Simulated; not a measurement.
# hypothetical GdMg2Pb2: parallel and opposed starts

Wanted: the moments of hypothetical GdMg2Pb2 and the energy of each order that was tried.

Main program and level: unnamed code; PBEsol with U = 6 eV on Gd f; plane-wave spin-polarised DFT, collinear, default PAW files, relaxation of atoms and cell.

Report form: the programs' logs are mostly left out.

In doubt: couplings from runs with rigid moments are approximate, which bears on exchange couplings and what follows from them.

## 1. Starting point

It takes space group I4/mmm (No. 139, tetragonal). The conventional cell has a = 4.573 Å, b = 4.573 Å, c = 11.288 Å, α = 90.00°, β = 90.00°, γ = 90.00°. Nearest to Gd lie 8 Pb at 3.50 Å and 8 Mg at 3.63 Å. Nearest to Mg lie 4 Pb at 2.73 Å and 4 Mg at 3.23 Å and 4 Gd at 3.63 Å. Nearest to Pb lie 1 Pb at 2.68 Å and 4 Mg at 2.73 Å and 4 Gd at 3.50 Å. invented: EuZn2Ge2 (I4/mmm) with Mg for Zn, Pb for Ge, Gd for Eu. Farther neighbours are not listed.

Structure file:

```cif
data_structure
_symmetry_space_group_name_H-M 'I4/mmm'
_symmetry_Int_Tables_number 139
_cell_length_a 4.5729
_cell_length_b 4.5729
_cell_length_c 11.2877
_cell_angle_alpha 90.000
_cell_angle_beta 90.000
_cell_angle_gamma 90.000
_cell_volume 236.04
loop_
_atom_site_label
_atom_site_type_symbol
_atom_site_symmetry_multiplicity
_atom_site_Wyckoff_symbol
_atom_site_fract_x
_atom_site_fract_y
_atom_site_fract_z
_atom_site_occupancy
Gd1 Gd 2 a 0.00000 0.00000 0.00000 1
Mg1 Mg 4 d 0.50000 0.00000 0.25000 1
Pb1 Pb 4 e 0.50000 0.50000 0.11866 1
```

## 2. A first, coarse relaxation

Cell and atoms are relaxed together, until forces and stress fall under their thresholds.

input.yaml reads:

```yaml
crystal:
  lattice:
    - [-2.286435, 2.286435, 5.643857]
    - [2.286435, -2.286435, 5.643857]
    - [2.286435, 2.286435, -5.643857]
  atoms:
    - { symbol: Gd, position: [0.0, 0.0, 0.0], spin: 7.0 }
    - { symbol: Mg, position: [0.25, 0.75, 0.5] }
    - { symbol: Mg, position: [0.75, 0.25, 0.5] }
    - { symbol: Pb, position: [0.61866134, 0.61866134, 0.0] }
    - { symbol: Pb, position: [0.38133866, 0.38133866, 0.0] }
magnetization:
  spin_polarized: true
kpoints:
  mp_grid: { grid: [8, 8, 8] }
hamiltonian:
  xc: pbesol
  hubbard: { sites: [{ species: Gd, l: f, u_eff: 6.0 }] }
scf:
  occupations: { method: fermi_dirac, width: 0.1 }
  lower_state_search: "off"
relax:
  adjacent_minimum: "off"
  f_tol: 0.05
  max_steps: 40
  cell: { stress_tol: 0.5 }
```

The run is started by

```
> dft run input.yaml --threads 2 --pin off --max-ram 5120MiB --backend cpu --events-out ev --progress --plain --runs-dir out
```

It took 2.8 min on 2 threads of Arm Neoverse V2, shared host; peak memory 0.95 GiB.

Relaxation path:

```csv
step,energy less that of the first step (eV),largest force component (eV/Å),pressure (GPa),volume (Å³)
1,0.0000,0.6400,8.47,118.02
2,-0.4184,0.7877,2.92,127.10
3,-0.5989,0.5032,-0.65,135.69
4,-0.7526,0.2226,-0.48,133.76
5,-0.7981,0.1296,0.31,130.68
6,-0.8001,0.0050,0.09,131.29
7*,-0.8252,0.0001,0.43,131.29
8,-0.8321,0.0212,0.21,131.86
9,-0.8342,0.0029,-0.03,132.53
10*,-0.8344,0.0029,-0.03,132.53
```

Relaxation steps marked * repeat the geometry before them on a plane-wave basis chosen anew for their cell, so energy and pressure can jump there.

The run keeps the 16 symmetry operations that it works with, so distortions that break them were not tested.

```csv
cell as run,before,after,change
a (Å),6.505,7.496,+15.2 %
b (Å),6.505,7.496,+15.2 %
c (Å),6.505,7.496,+15.2 %
α (°),138.84,145.79,+5.0 %
β (°),138.84,145.79,+5.0 %
γ (°),59.62,49.16,-17.5 %
volume (Å³/atom),23.60,26.51,+12.3 %
```

The atoms that moved most (Å, as changes of fractional coordinates times the final cell):

```csv
atom,dx,dy,dz,length
Pb4,0.000,0.000,-0.137,0.137
Pb5,0.000,0.000,0.137,0.137
```

Final coordinates:

```xyz
5
Lattice="-2.2047 2.2047 6.8164 2.2047 -2.2047 6.8164 2.2047 2.2047 -6.8164" Properties=species:S:1:pos:R:3 pbc="T T T"
Gd    0.0000    0.0000    0.0000
Mg    2.2047    0.0000    3.4082
Mg    0.0000    2.2047    3.4082
Pb    0.0000    0.0000    8.2974
Pb    0.0000    0.0000    5.3354
```

The relaxation ends with a largest force component of 0.0029 eV/Å and a pressure of -0.03 GPa.

## 3. Relaxing the structure

This relaxation starts from the cell in which the run before ended, with a plane-wave basis chosen for that cell.

input.yaml, the sections that differ from step 2:

```yaml
crystal:
  lattice:
    - [-2.20466308, 2.20466308, 6.81639075]
    - [2.20466308, -2.20466308, 6.81639075]
    - [2.20466308, 2.20466308, -6.81639075]
  atoms:
    - { symbol: Gd, position: [0.0, 0.0, 0.0], spin: 7.0 }
    - { symbol: Mg, position: [0.25, 0.75, 0.5] }
    - { symbol: Mg, position: [0.75, 0.25, 0.5] }
    - { symbol: Pb, position: [0.60863762, 0.60863762, 0.0] }
    - { symbol: Pb, position: [0.39136238, 0.39136238, 0.0] }
kpoints:
  mp_grid: { grid: [12, 12, 12] }
relax:
  adjacent_minimum: "off"
  f_tol: 0.01
  max_steps: 60
  cell: {}
# magnetization, hamiltonian, scf: as in step 2
```

Run time: 5.3 min. Hardware: 2 threads; peak memory 1.9 GiB.

The steps of the relaxation:

```csv
step,energy less that of the first step (eV),largest force component (eV/Å),pressure (GPa),volume (Å³)
1,0.0000,0.0223,-0.06,132.53
2,-0.0020,0.0022,0.07,132.18
3,-0.0030,0.0315,-0.06,132.55
4,-0.0029,0.0458,-0.05,132.54
5,-0.0031,0.0050,-0.02,132.46
6,-0.0031,0.0003,0.00,132.40
7*,-0.0031,0.0002,0.00,132.40
```

Relaxation steps marked * repeat the geometry before them on a plane-wave basis chosen anew for their cell, so energy and pressure can jump there. Relaxation step 4 was tried and not accepted.

The run keeps the 16 symmetry operations that it works with, so distortions that break them were not tested.

```csv
"conventional cell, symmetrised",before,after,change
a (Å),4.409,4.377,-0.7 %
b (Å),4.409,4.377,-0.7 %
c (Å),13.633,13.819,+1.4 %
volume (Å³/atom),26.51,26.48,-0.1 %
```

The atoms that moved most (Å, as changes of fractional coordinates times the final cell):

```csv
atom,dx,dy,dz,length
Pb4,0.000,0.000,-0.011,0.011
Pb5,0.000,0.000,0.011,0.011
```

The relaxed structure:

```cif
data_structure
_symmetry_space_group_name_H-M 'P 1'
_symmetry_Int_Tables_number 1
_cell_length_a 7.5711
_cell_length_b 7.5711
_cell_length_c 7.5711
_cell_angle_alpha 146.394
_cell_angle_beta 146.394
_cell_angle_gamma 48.262
_cell_volume 132.40
loop_
_atom_site_label
_atom_site_type_symbol
_atom_site_fract_x
_atom_site_fract_y
_atom_site_fract_z
_atom_site_occupancy
Gd1 Gd 0.00000 0.00000 0.00000 1
Mg2 Mg 0.25000 0.75000 0.50000 1
Mg3 Mg 0.75000 0.25000 0.50000 1
Pb4 Pb 0.60786 0.60786 0.00000 1
Pb5 Pb 0.39214 0.39214 0.00000 1
```

The relaxation ends with a largest force component of 2.5e-4 eV/Å and a pressure of 0.00 GPa.

## 4. Run 1 (ferro +)

The first start has every moment pointing the same way.

input.yaml, the sections that differ from step 3:

```yaml
crystal:
  lattice:
    - [-2.18867993, 2.18867993, 6.90951152]
    - [2.18867993, -2.18867993, 6.90951152]
    - [2.18867993, 2.18867993, -6.90951152]
  atoms:
    - { symbol: Gd, position: [0.0, 0.0, 0.0], spin: 7.0 }
    - { symbol: Mg, position: [0.25, 0.75, 0.5] }
    - { symbol: Mg, position: [0.75, 0.25, 0.5] }
    - { symbol: Pb, position: [0.60786024, 0.60786024, 0.0] }
    - { symbol: Pb, position: [0.39213976, 0.39213976, 0.0] }
checkpoint:
  write: ground.run
  compress: false
  write_wavefunctions: false
  write_every: 100000
# magnetization, kpoints, hamiltonian, scf: as in step 3
# relax: removed
```

It took 88 s on 2 threads; peak memory 1.6 GiB; 2.8 min of CPU time.

Site moment by atom:

```csv
atom,site moment (μB)
Gd1,7.22
Mg2,-0.02
Mg3,-0.02
Pb4,-0.02
Pb5,-0.02
```

The run ends ferromagnetic, with moments up to 7.22 μB.

## 5. Order 2, typed as antiferro q=(0,0,1/2) +−

Wavevectors q are in fractions of the reciprocal vectors of the first cell as typed.

Opposed moments come next; the k mesh has the same density, so that energies compare.

This order needs a doubled cell of 10 atoms.

input.yaml, the sections that differ from step 4:

```yaml
crystal:
  lattice:
    - [-2.18867993, 2.18867993, 6.90951152]
    - [2.18867993, -2.18867993, 6.90951152]
    - [4.37735986, 4.37735986, -13.81902304]
  atoms:
    - { symbol: Gd, position: [0.0, 0.0, 0.0], spin: 7.0 }
    - { symbol: Gd, position: [0.0, 0.0, 0.5], spin: -7.0 }
    - { symbol: Mg, position: [0.25, 0.75, 0.25] }
    - { symbol: Mg, position: [0.25, 0.75, 0.75] }
    - { symbol: Mg, position: [0.75, 0.25, 0.25] }
    - { symbol: Mg, position: [0.75, 0.25, 0.75] }
    - { symbol: Pb, position: [0.60786024, 0.60786024, 0.0] }
    - { symbol: Pb, position: [0.60786024, 0.60786024, 0.5] }
    - { symbol: Pb, position: [0.39213976, 0.39213976, 0.0] }
    - { symbol: Pb, position: [0.39213976, 0.39213976, 0.5] }
kpoints:
  mp_grid: { grid: [12, 12, 6] }
# magnetization, hamiltonian, scf, checkpoint: as in step 4
```

The job ended after 3.4 min (2 threads; peak memory 4.3 GiB).

Site moment by atom:

```csv
atom,site moment (μB)
Gd1,7.20
Gd2,-7.20
Mg3,0.00
Mg4,0.00
Mg5,0.00
Mg6,0.00
Pb7,0.00
Pb8,0.00
Pb9,0.00
Pb10,0.00
```

The run ends antiferromagnetic, with moments up to 7.20 μB, 1.25 meV an atom above the first run in free energy.

## 6. Order 3, typed as antiferro q=(0,1/2,0) +−

The cell is doubled to 10 atoms to hold this order.

This run holds the same structure in another cell (b 7.571 → 15.142 Å, c 15.142 → 7.571 Å).

input.yaml, the sections that differ from step 5:

```yaml
crystal:
  lattice:
    - [-2.18867993, 2.18867993, 6.90951152]
    - [4.37735986, -4.37735986, 13.81902304]
    - [2.18867993, 2.18867993, -6.90951152]
  atoms:
    - { symbol: Gd, position: [0.0, 0.0, 0.0], spin: 7.0 }
    - { symbol: Gd, position: [0.0, 0.5, 0.0], spin: -7.0 }
    - { symbol: Mg, position: [0.25, 0.375, 0.5] }
    - { symbol: Mg, position: [0.25, 0.875, 0.5] }
    - { symbol: Mg, position: [0.75, 0.125, 0.5] }
    - { symbol: Mg, position: [0.75, 0.625, 0.5] }
    - { symbol: Pb, position: [0.60786024, 0.30393012, 0.0] }
    - { symbol: Pb, position: [0.60786024, 0.80393012, 0.0] }
    - { symbol: Pb, position: [0.39213976, 0.19606988, 0.0] }
    - { symbol: Pb, position: [0.39213976, 0.69606988, 0.0] }
kpoints:
  mp_grid: { grid: [12, 6, 12] }
# magnetization, hamiltonian, scf, checkpoint: as in step 5
```

Run time: 8.4 s. Hardware: 2 threads; peak memory 2 GiB.

The run ended with an error.

The program's message: “Error: memory limit exceeded: the `cold-start seed` phase needs 5.44 GiB against the run's memory maximum of 5.00 GiB; largest carriers: wavefunctions 3.28 GiB, hubbard atomic tables 1.68 GiB, unmodel …”

The program's reason: memory limit exceeded: the `cold-start seed` phase needs 5.44 GiB against the run's memory maximum of 5.00 GiB.

## 7. The states side by side

Lowest of the starts tried; no proof of the ground state. Ranking, by row:

```csv
typed order,final state,order kept,energy over the lowest (meV an atom),energy (meV a magnetic atom),largest moment (μB),net moment (μB a cell),atoms
ferro +,ferromagnetic,yes,0,0,7.224,7.28,5
"antiferro q=(0,0,1/2) +-",antiferromagnetic,yes,1.245,6.227,7.201,0,10
```

## 8. What came out

```yaml
lowest_state_found: ferromagnetic (typed ferro +)
largest_site_moment_in_that_state: 7.22 μB
net_moment_a_cell_in_that_state: 7.28 μB
next_state: antiferromagnetic, 6.23 meV a magnetic atom higher
```

**Reading.** Of the runs that finished, the ferromagnetic state from the start «ferro +» lies lowest, with moments up to 7.22 μB, 6.2 meV a magnetic atom below the next, an antiferromagnetic state. The moments on Gd change by no more than 1 % between the orders, so they keep their size. A coupling run on the lowest state with moments reads a negative rotation (-2.8 meV a cell at q = (0.42, 0.42, -0.42) of its cell, a point of a coarse mesh), so another order, collinear or not, may lie lower; for orders in the ranking the self-consistent energies outweigh this reading. Not in the ranking, since the run did not finish: «antiferro q=(0,1/2,0) +−». These are free energies at a smearing of 0.1 eV. Over both relaxations the volume changed by +12.2 %. The shortest Gd–Gd distance went from 4.57 to 4.38 Å.

Caveats: Only free energies at a smearing of 0.1 eV are compared; with states at the Fermi level the differences shift at zero width. Only the starts of this study were tried; further patterns, canted and longer-period orders are not in the ranking. The program's own search for lower states was off in the run that this rests on. The 4f shell is half filled, so it carries no orbital moment to first order.

[Logs and program files are shortened in this print: banners, set-up blocks, solver, clock and traceback lines can be left out without a mark of their own.]

[Logs are printed without paths, hosts, clocks, repeated set-up lines and the standing remarks that a program may print on its own settings, such as how far it seeks lower states.]

[Hosts, paths, dates, database ids (printed as entryN), source tags and the programs' standing remarks are cut or masked in the printed files.]

[Where a cell is said to come from a database of computed structures, the database is the Materials Project.]
